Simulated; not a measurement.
# LaAs (Fm-3m): electron–phonon couplings under several functionals

Do a meta-GGA, a Hubbard U or exact exchange strengthen the electron–phonon matrix elements of LaAs (Fm-3m)?

Main program and level: unnamed code; DFT PBEsol, scalar-relativistic, plane waves, PAW, in the first sound run; inputs show where later runs differ.

**1. Starting point**

The structure is cubic, space group Fm-3m (No. 225). The conventional cell has a = 6.151 Å, b = 6.151 Å, c = 6.151 Å, α = 90.00°, β = 90.00°, γ = 90.00°. La has 6 As at 3.08 Å nearest. As has 6 La at 3.08 Å nearest. Farther neighbours are not listed.

**2. Relaxation**

The structure is brought to rest under this functional.

The input, input.yaml:

```yaml
crystal:
  lattice:
    - [0.0, 3.0755, 3.0755]
    - [3.0755, 0.0, 3.0755]
    - [3.0755, 3.0755, 0.0]
  atoms:
    - { symbol: La, position: [0.5, 0.5, 0.5] }
    - { symbol: As, position: [0.0, 0.0, 0.0] }
kpoints:
  mp_grid: { grid: [8, 8, 8] }
hamiltonian:
  xc: pbesol
scf:
  occupations: { method: gaussian, width: 0.1 }
output:
  forces: true
  stress: true
  eigenvalues: true
  write_density: true
  write_potential: true
  elf: true
  volumetric_format: npy
relax:
  adjacent_minimum: "off"
  f_tol: 0.005
  max_steps: 80
  cell: { stress_tol: 0.05 }
```

Launch:

```
$ dft run input.yaml --threads 8 --pin off --max-ram 20480MiB --backend cpu --events-out ev --progress --plain --runs-dir out
```

Numbers of over 12 decimals in the logs are rounded to 6 here.

The log of the run:

```text
[the first part of the log is left out]
  E_xc         = -217.700284
  E_vxc        = -227.341915  (∫ρ·V_xc dr)
  E_paw        = -7122.014084  (= ΣΔE_a)
  E_vpaw       = 165.617027  (= ΣTr[D̂ρ^β])
  E_aug_tail   = 0.000007  (compensation charges beyond the density's cutoff)
  E_ewald      = -2292.410410
  E_core_change = 1.135938  (= ΣΔE_core)
  E_smearing   = -0.001829  (= −TS)
  E_closure    = 0.000000  (closes the sum)
  Σ components = -10977.370073   (vs F -10977.370073, Δ=0.00e0)
--- Forces (eV/Å), atoms counted from 1 ---
  atom   1  La     0.00000000    -0.00000000     0.00000000
  atom   2  As    -0.00000000    -0.00000000    -0.00000000
  max |Σ_I F_I| component: 8.64e-30 eV/Å
--- Stress (GPa, compression-positive) ---
       -0.037830      -0.000000      -0.000000
       -0.000000      -0.037830      -0.000000
       -0.000000      -0.000000      -0.037830
  P = ⅓ Tr σ = -0.0378 GPa (-0.378 kbar)
--- Band table (eV; the first three rows and the last of 29) ---
  k-point 0: bands = ["-23.9379", "-23.9379", "-23.9257", "-23.9257", "-23.9257", "-21.8664", "-5.4083", "-5.4083", "-5.4083", "0.1447", "10.1875", "10.1875", "10.1875", "11.6999", "11.6999", "11.6999", "12.4704"]
  k-point 1: bands = ["-23.9379", "-23.9379", "-23.9257", "-23.9257", "-23.9257", "-21.8602", "-5.5184", "-5.4135", "-5.4135", "0.3448", "9.4110", "9.7310", "9.7310", "11.6954", "11.9006", "11.9006", "12.6682"]
  k-point 2: bands = ["-23.9380", "-23.9380", "-23.9257", "-23.9256", "-23.9256", "-21.8453", "-5.7629", "-5.4259", "-5.4259", "0.8279", "8.1647", "9.0118", "9.0118", "11.8039", "12.3053", "12.3053", "12.8547"]
  k-point 28: bands = ["-23.9420", "-23.9379", "-23.9255", "-23.9255", "-23.9250", "-21.8052", "-5.7267", "-5.7267", "-5.6459", "0.8933", "8.3014", "8.9289", "8.9289", "12.1380", "12.1380", "12.7970", "12.7970"]
--- Relaxed structure (3 steps of the walk, 3 accepted, 1 SCFs on fresh bases) ---
  F+E_penalty+E_count = -10977.37007297 eV   max|allowed force component| = 4.618e-30 eV/Å   (the final SCF, on the basis selected at the relaxed cell)
  cell:  # Å, volume = 57.0742 Å³
    - [0, 3.055881, 3.055881]
    - [3.055881, 0, 3.055881]
    - [3.055881, 3.055881, 0]
  atoms:
    - { symbol: La, position: [0.5, 0.5, 0.5] }
    - { symbol: As, position: [0, 0, 0] }
```

Run time: 3.1 s. Hardware: 8 threads of Arm Neoverse N1, shared host; peak memory 0.48 GiB; 17 s of CPU time.

Relaxation path:

| step | energy less that of the first step (eV) | largest force component (eV/Å) | pressure (GPa) | volume (Å³) |
| --- | --- | --- | --- | --- |
| 1 | 0.0000 | 0.0000 | -1.34 | 58.18 |
| 2 | -0.0006 | 0.0000 | 1.36 | 55.99 |
| 3 | -0.0049 | 0.0000 | -0.04 | 57.07 |
| 4 | -0.0048 | 0.0000 | -0.04 | 57.07 |

The log counts 1 steps on a newly chosen plane-wave basis, not all of them marked here; energy and pressure can jump at such steps.

| conventional cell, symmetrised | before | after | change |
| --- | --- | --- | --- |
| a (Å) | 6.151 | 6.112 | -0.6 % |
| b (Å) | 6.151 | 6.112 | -0.6 % |
| c (Å) | 6.151 | 6.112 | -0.6 % |
| volume (Å³/atom) | 29.09 | 28.54 | -1.9 % |

The relaxed structure:

```xyz
2
Lattice="0.0000 3.0559 3.0559 3.0559 0.0000 3.0559 3.0559 3.0559 0.0000" Properties=species:S:1:pos:R:3 pbc="T T T"
La    3.0559    3.0559    3.0559
As    0.0000    0.0000    0.0000
```

Numbers from this step:

- pressure: -0.03783 GPa
- volume per atom: 28.54 Å³
- metallic on mesh: yes
- gap on the k-mesh: 0 eV

Electrostatic potential energy in the ac plane of the conventional cell at fractional y = 0.000, with atoms of La and As within 0.2 Å of it. With pseudopotentials it is smooth inside the atoms' cores, unlike the true potential.

Ten even steps from '_' (-35 eV) to '@' (22 eV), each cell a mean:
```
@@##++####**::__--..__==####**++@@
**++**%%##**==..____::**##%%##++++
**####%%%%##**++====**##%%%%%%##**
####%%%%%%%%##########%%%%%%%%%%##
######%%%%%%%%######%%%%%%%%%%####
==++**##%%%%####****##%%%%%%##**==
__..==####%%**++++++++##%%##**::__
::__::**####++##@@@@++**####==__..
++__..**####++%%@@@@++**####==__--
____--**####++++%%##++######++..__
..--++##%%%%##++++++**##%%##**==::
****##%%%%%%%%######%%%%%%%%##****
####%%%%%%%%%%########%%%%%%%%####
####%%%%%%%%##******####%%%%%%%%##
++++##%%%%##++--..::==**##%%##**++
%%++++####**--______..++######++##
@@%%++####**..__++::__==####****@@
```
Columns run along a (6.1 Å; values clipped at the 3rd and 97th percentile), rows up along c (6.1 Å), edges of the conventional cell, whose origin can differ from the input's. Atoms in or near the plane, at fractional coordinates: La at (0.50, 0.00), La at (0.00, 0.50), As at (0.00, 0.00), As at (0.50, 0.50).

Valence density in the ac plane of the conventional cell at fractional y = 0.000, with atoms of La and As within 0.2 Å of it. It is the smooth field of the valence electrons, not physical close to the nuclei.

Values in e/Å³, 9 rows by 16 columns, each cell a mean:
```
11  3  1  0  0  1  1  2  2  1  1  0  0  0  1  7
 0  0  0  0  0  0  0  1  1  0  0  0  0  0  0  0
 0  0  0  0  0  0  0  0  0  0  0  0  0  0  0  0
 1  1  1  0  0  0  1  4  5  2  0  0  0  0  1  1
 1  2  1  0  0  0  2 15 22  6  1  0  0  1  2  2
 1  1  0  0  0  0  1  2  2  1  0  0  0  0  1  1
 0  0  0  0  0  0  0  0  0  0  0  0  0  0  0  0
 1  1  0  0  0  0  1  1  1  1  0  0  0  0  0  1
18  5  1  0  0  1  1  2  1  2  1  0  0  0  2 12
```
Columns run along a (6.1 Å), rows up along c (6.1 Å), edges of the conventional cell, whose origin can differ from the input's. Atoms in or near the plane, at fractional coordinates: La at (0.50, 0.00), La at (0.00, 0.50), As at (0.00, 0.00), As at (0.50, 0.50).

ELF in the ac plane of the conventional cell at fractional y = 0.000, with atoms of La and As within 0.2 Å of it. It is the smooth field of the valence electrons, not physical close to the nuclei.

Ten even steps from '_' (0.08) to '@' (0.80), each cell a mean:
```
::==####--++@@##..==@@%%::++%%**::
**##%%##::--%%@@@@@@@@++..==%%%%**
%%%%%%++..__--##%%%%++..__--##%%%%
++++==::____..::--::..____..--==++
--::..____::==++++++==--..____..::
%%##--__..**%%%%%%%%%%##--__..++%%
@@@@%%::::##%%##****%%%%==..++@@@@
::##@@++--####==::--**%%++::%%@@==
__**@@++--####--..::**%%++--%%@@..
**@@@@==::##%%**--==##%%++::##@@##
@@@@**..::**%%%%####%%%%==..--%%@@
++==..__..==**########**::____--++
--::::..__..::::----::..____..::--
####**==..__..==++++::____::++####
##%%%%**::..**@@@@@@%%--..==%%%%##
--**%%##::==@@@@**##@@##::++%%##==
..--####--++@@**__::@@%%--++%%**::
```
Columns run along a (6.1 Å), rows up along c (6.1 Å), edges of the conventional cell, whose origin can differ from the input's. Atoms in or near the plane, at fractional coordinates: La at (0.50, 0.00), La at (0.00, 0.50), As at (0.00, 0.00), As at (0.50, 0.50).

The largest force is now zero by symmetry and the largest stress component 0.038 GPa, small enough for phonons.

**3. Couplings from displaced supercells: Gaussian smearing of 0.3 eV**

Displaced supercells give the couplings at their own wavevectors under any functional, without linear response.

The input, input.yaml:

```yaml
crystal:
  lattice:
    - [0.0, 3.0558814261, 3.0558814261]
    - [3.0558814261, 0.0, 3.0558814261]
    - [3.0558814261, 3.0558814261, 0.0]
  atoms:
    - { symbol: La, position: [0.5, 0.5, 0.5] }
    - { symbol: As, position: [0.0, 0.0, 0.0] }
kpoints:
  mp_grid: { grid: [8, 8, 8] }
hamiltonian:
  xc: pbesol
scf:
  occupations: { method: gaussian, width: 0.3 }
output:
  eigenvalues: true
phonons:
  method: fd
  supercell: [2, 2, 2]
  temperatures: { t_max: 1000, t_step: 50 }
  qpath:
    path:
      - [[0.0, 0.0, 0.0], [0.5, 0.0, 0.5], [0.625, 0.25, 0.625]]
      - [[0.375, 0.375, 0.75], [0.0, 0.0, 0.0], [0.5, 0.5, 0.5], [0.5, 0.25, 0.75], [0.5, 0.0, 0.5]]
    npoints: 10
  commensurate_couplings: { mesh: [16, 16, 16] }
```

The log of the run:

```text
[...]
Crystal: 16 atoms, lattice volume = 456.593 Å³
Basis set: ecut = 420 eV, 8873 PW (Γ), exchange–correlation on 120×120×120 points (8 copies of the dense FFT grid, shifted against one another)
Bands: 136, of which v1, the nominal top of the filled ones, is band 104 counted from 1 (103 counted from 0)
Symmetry: 384 space group operations
k-points: 8 of 64
[...]
SCF iter   1: F=—  HF=-87819.007539 eV  |F-HF|=—  |Δ(HF+E_count)|=         —  Δρ=5.86e-8  dr2=1.01e-11  ethr=1.00e-12  ⟨swp⟩=3.0  Hψ=2719  notcnv=0
[...]
SCF iter   2: F=-87819.007539 eV  HF=-87819.007539 eV  |F-HF|=4.37e-11  |Δ(HF+E_count)|=  4.37e-11  Δρ=3.65e-8  dr2=3.67e-12  ethr=1.00e-12  ⟨swp⟩=8.5  Hψ=3792  notcnv=0
SCF 1 converged in 2 iterations: F = -87819.007539 eV  dr2 = 3.67e-12
[...]
Crystal: 2 atoms, lattice volume = 57.074 Å³
Basis set: ecut = 420 eV, 1139 PW (Γ), exchange–correlation on 60×60×60 points (8 copies of the dense FFT grid, shifted against one another)
Bands: 17, of which v1, the nominal top of the filled ones, is band 13 counted from 1 (12 counted from 0)
Symmetry: 48 space group operations
k-points: 29 of 512
[...]
SCF iter   1: F=—  HF=-10977.377541 eV  |F-HF|=—  |Δ(HF+E_count)|=         —  Δρ=2.03e-3  dr2=3.40e-3  ethr=1.77e-3  ⟨swp⟩=3.6  Hψ=1864  notcnv=0
[...]
SCF iter   9: F=-10977.375942 eV  HF=-10977.375942 eV  |F-HF|=1.82e-12  |Δ(HF+E_count)|=  8.19e-11  Δρ=5.15e-8  dr2=9.18e-13  ethr=1.00e-12  ⟨swp⟩=2.0  Hψ=978  notcnv=0
SCF 2 converged in 9 iterations: F = -10977.375942 eV  dr2 = 9.18e-13
[...]
NSCF: frozen V_eff on 145 k-points
[...]
iter 1 solved again at ethr=4.80e-8 eV; its pass at ethr=3.10e-3 eV (dr2=1.25e-5 eV) is discarded
SCF iter   1: F=—  HF=-10977.375943 eV  |F-HF|=—  |Δ(HF+E_count)|=         —  Δρ=2.62e-7  dr2=1.06e-11  ethr=4.80e-8  ⟨swp⟩=3.5  Hψ=3429  notcnv=0
eigensolver tolerance schedule: the retry pair's looser diagonalisation over-reported the residual by 1175566.49 of it (diagonalisation noise at an unbounded share of the residual, at the tolerance the schedule requests for it); recorded, not acted on — ethr = c·dr2/N_el stays at c = 1.0e-1
[...]
SCF iter   2: F=-10977.375942 eV  HF=-10977.375942 eV  |F-HF|=0.00e0  |Δ(HF+E_count)|=   1.08e-6  Δρ=1.30e-7  dr2=3.41e-12  ethr=1.00e-12  ⟨swp⟩=5.1  Hψ=1772  notcnv=0
SCF 3 converged in 2 iterations: F = -10977.375942 eV  dr2 = 3.41e-12
Symmetry: 8 space group operations
k-points: 13 of 64 (time reversal used)
[...]
SCF iter   8: F=-87819.007523 eV  HF=-87819.007523 eV  |F-HF|=1.46e-11  |Δ(HF+E_count)|=  2.91e-11  Δρ=2.20e-8  dr2=3.00e-12  ethr=1.00e-12  ⟨swp⟩=6.1  Hψ=7671  notcnv=0
SCF 4 converged in 8 iterations: F = -87819.007523 eV  dr2 = 3.00e-12
[...]
SCF iter   9: F=-87819.007518 eV  HF=-87819.007518 eV  |F-HF|=1.46e-11  |Δ(HF+E_count)|=  1.46e-11  Δρ=1.87e-8  dr2=3.02e-12  ethr=1.00e-12  ⟨swp⟩=6.2  Hψ=7423  notcnv=0
SCF 5 converged in 9 iterations: F = -87819.007518 eV  dr2 = 3.02e-12
[...]
SCF converged after 2 iterations
Free energy (F): -87819.007539 eV
[...]
Internal energy: -87818.903511 eV  (E = F + TS)
E sigma→0 (E₀):  -87818.955525 eV
Entropy (-TS):   -0.104028 eV (-6.502 meV/atom)
Fermi energy:    10.129759 eV
[...]
--- Band table (eV; the first three rows and the last of 8) ---
  k-point 0: bands = [... 100 lower, 9.9080, 9.9080, 9.9080, 9.9080, 10.1848, 10.1848, 10.1848, 11.7002, ... 28 higher]
  k-point 1: bands = [... 100 lower, 9.6070, 9.6070, 9.7286, 9.7286, 10.5464, 10.5464, 10.5464, 11.6955, ... 28 higher]
  k-point 2: bands = [... 100 lower, 9.0096, 9.0096, 9.0096, 9.0096, 11.3989, 11.3989, 11.3989, 11.3989, ... 28 higher]
  k-point 7: bands = [... 100 lower, 9.3159, 9.3159, 9.3159, 9.3159, 11.3594, 11.3594, 11.3594, 11.3594, ... 28 higher]
--- Phonons: 2 displaced members + reference (amplitude 0.0025 Å, Σ member SCF iterations 17) ---
  symmetry images taken by strict's conditions (phonons.symmetry_images: auto; settled by the electron–phonon couplings asked for (phonons.commensurate_couplings))
  ASR residual: 3.380e-4 → 0.000e0 eV/Å²; symmetrization residual: 1.583e-4 eV/Å²
  largest component of a force at the reference: 8.5e-29 eV/Å
  ASR residual per site (eV/Å²): 3.38e-4 1.18e-4
  Γ frequencies (cm⁻¹): 0.00 0.00 0.00 131.46 131.46 131.46
  density of states and harmonic sums: on the 18×18×18 q-mesh, interpolated from the force constants of a 2×2×2 supercell (no non-analytic term)
  largest difference from the sums on the solved wave vectors: F 7.61e-2 eV, S 1.08e-4 and C_V 3.23e-5 eV/K
  zero-point energy: 0.045303 eV/cell   skipped modes (ω ≤ 0): 3   left out of the sums: 8.57e-5 of the cell's modes: C_V's classical limit lies that fraction below 3 k_B per atom; for a crystal, a wire or a layer, F and S can be off by more, and a phonons.interpolated_qmesh denser along its periods is the remedy for the sampling
--- Electron–phonon couplings at the supercell's wavevectors ---
  state of the undisplaced supercell: not shown to be the lowest; the run lists against it: phonon_interpolation_lacks_dipole_term
  width 0.196 eV: 0.0975 states/eV per spin and cell of the deck; 1.4 effective pairs of levels carry the sum of the wavevector with the fewest (too few for a mean over the Fermi surface: type a denser kpoints.mp_grid, or phonons.commensurate_couplings.mesh where the run serves it)
[...]
the sum of the mean-square elements of a wavevector's modes changes by up to 119 % from one width to the next
  largest symmetry spillage (the part of a state that a symmetry operation carries out of the states read, times the state's relative weight): 4.5e-15; largest part of a state at the Fermi level at other wavevectors: 7.2e-15; largest part that the displaced supercells' bands leave out of one (if empty, times its weight): 1.1e-6; largest element of a rigid motion over the largest of one site's: 2.1e-15
--- Electron–phonon couplings at the supercell's wavevectors, on the mesh [16, 16, 16] ---
  state of the deck's cell: not shown to be the lowest (behind its own solve no lower one is searched for)
  the Fermi level of this mesh's own levels, counted from the SCF's: 0.0119 eV
[...]
```

Run time: 49 s. Hardware: 8 threads; peak memory 2.8 GiB; 6 min of CPU time.

Reading the cycles: dr2 is the Hartree energy of the density residual (eV), the measure of convergence; HF is the Harris–Foulkes estimate of the energy, which meets the free energy F at convergence.

This step gave:

```
gap by band count                                                              : 0.07702 eV
zero point energy                                                              : 0.04530 eV/cell
share of imaginary modes in the plain interpolation between solved wavevectors : 0
highest frequency, solved or plainly interpolated                              : 168.4 cm⁻¹
Debye temperature (second moment)                                              : 232 K
```

At the supercell's wavevectors; few wavevectors, no converged lambda. Couplings at the supercell's wavevectors:

| channel | q1 | q2 | q3 | star | mode | omega (meV) | lambda, width 0.196 eV | lambda, width 0.393 eV | <D²> (eV/Å)², width 0.196 eV | <D²> (eV/Å)², width 0.393 eV |
| --- | --- | --- | --- | --- | --- | --- | --- | --- | --- | --- |
| 1 | 0 | 0 | 0 | 1 | 4 | 16.3 | 0.4287 | 0.5211 | 0.7345 | 1.609 |
| 1 | 0 | 0 | 0 | 1 | 5 | 16.3 | 0.4287 | 0.5211 | 0.7345 | 1.609 |
| 1 | 0 | 0 | 0 | 1 | 6 | 16.3 | 0.4287 | 0.5211 | 0.7345 | 1.609 |
| 1 | 0 | 0 | 0.5 | 4 | 1 | 12.32 | 5.29e-18 | 8.64e-7 | 0.00989 | 0.02113 |
| 1 | 0 | 0 | 0.5 | 4 | 2 | 12.32 | 5.29e-18 | 8.64e-7 | 0.00989 | 0.02113 |
| 1 | 0 | 0 | 0.5 | 4 | 3 | 16.88 | 6.24e-17 | 5.37e-6 | 0.1181 | 0.1329 |
| 1 | 0 | 0 | 0.5 | 4 | 4 | 16.88 | 6.24e-17 | 5.37e-6 | 0.1181 | 0.1329 |
| 1 | 0 | 0 | 0.5 | 4 | 5 | 19.75 | 7.88e-17 | 4.60e-6 | 0.3782 | 0.2885 |
| 1 | 0 | 0 | 0.5 | 4 | 6 | 20.85 | 9.45e-17 | 5.99e-6 | 0.2728 | 0.226 |
| 1 | 0 | 0.5 | 0.5 | 3 | 1 | 9.579 | 0.05795 | 0.09222 | 0.09471 | 0.2019 |
| 1 | 0 | 0.5 | 0.5 | 3 | 2 | 9.579 | 0.05795 | 0.09222 | 0.09471 | 0.2019 |
| 1 | 0 | 0.5 | 0.5 | 3 | 3 | 13.77 | 0.01853 | 0.03472 | 0.06513 | 0.1635 |
| 1 | 0 | 0.5 | 0.5 | 3 | 4 | 17.13 | 0.692 | 0.3453 | 3.192 | 2.133 |
| 1 | 0 | 0.5 | 0.5 | 3 | 5 | 17.13 | 0.692 | 0.3453 | 3.192 | 2.133 |
| 1 | 0 | 0.5 | 0.5 | 3 | 6 | 18.87 | 0.00334 | 0.006977 | 0.01809 | 0.05059 |

At the supercell's wavevectors; few wavevectors, no converged lambda. The same on a denser k mesh:

| channel | q1 | q2 | q3 | star | mode | omega (meV) | lambda, width 0.196 eV | lambda, width 0.393 eV | <D²> (eV/Å)², width 0.196 eV | <D²> (eV/Å)², width 0.393 eV |
| --- | --- | --- | --- | --- | --- | --- | --- | --- | --- | --- |
| 1 | 0 | 0 | 0 | 1 | 4 | 16.3 | 0.1595 | 0.3501 | 0.3238 | 1.232 |
| 1 | 0 | 0 | 0 | 1 | 5 | 16.3 | 0.1595 | 0.3501 | 0.3238 | 1.232 |
| 1 | 0 | 0 | 0 | 1 | 6 | 16.3 | 0.1595 | 0.3501 | 0.3238 | 1.232 |
| 1 | 0 | 0 | 0.5 | 4 | 1 | 12.32 | 2.16e-17 | 7.70e-7 | 0.02967 | 0.0238 |
| 1 | 0 | 0 | 0.5 | 4 | 2 | 12.32 | 2.16e-17 | 7.70e-7 | 0.02967 | 0.0238 |
| 1 | 0 | 0 | 0.5 | 4 | 3 | 16.88 | 7.52e-17 | 3.84e-6 | 0.1046 | 0.12 |
| 1 | 0 | 0 | 0.5 | 4 | 4 | 16.88 | 7.52e-17 | 3.84e-6 | 0.1046 | 0.12 |
| 1 | 0 | 0 | 0.5 | 4 | 5 | 19.75 | 3.30e-17 | 2.91e-6 | 0.1165 | 0.2312 |
| 1 | 0 | 0 | 0.5 | 4 | 6 | 20.85 | 2.25e-17 | 3.48e-6 | 0.04773 | 0.1663 |
| 1 | 0 | 0.5 | 0.5 | 3 | 1 | 9.579 | 0.1311 | 0.09417 | 0.1975 | 0.2143 |
| 1 | 0 | 0.5 | 0.5 | 3 | 2 | 9.579 | 0.1311 | 0.09417 | 0.1975 | 0.2143 |
| 1 | 0 | 0.5 | 0.5 | 3 | 3 | 13.77 | 0.01818 | 0.0289 | 0.0589 | 0.1414 |
| 1 | 0 | 0.5 | 0.5 | 3 | 4 | 17.13 | 0.6262 | 0.3621 | 2.662 | 2.325 |
| 1 | 0 | 0.5 | 0.5 | 3 | 5 | 17.13 | 0.6262 | 0.3621 | 2.662 | 2.325 |
| 1 | 0 | 0.5 | 0.5 | 3 | 6 | 18.87 | 0.004746 | 0.005581 | 0.02368 | 0.04207 |

Among the solved wavevectors the lowest mode, translations apart, is 77.3 cm⁻¹, so these are real on this k mesh.

(Continued in part 2 of 2.)

[Logs are printed without paths, hosts, clocks, repeated set-up lines and the standing remarks that a program may print on its own settings, such as how far it seeks lower states.]

[Hosts, paths, dates, database ids (printed as entryN), source tags and the programs' standing remarks are cut or masked in the printed files.]
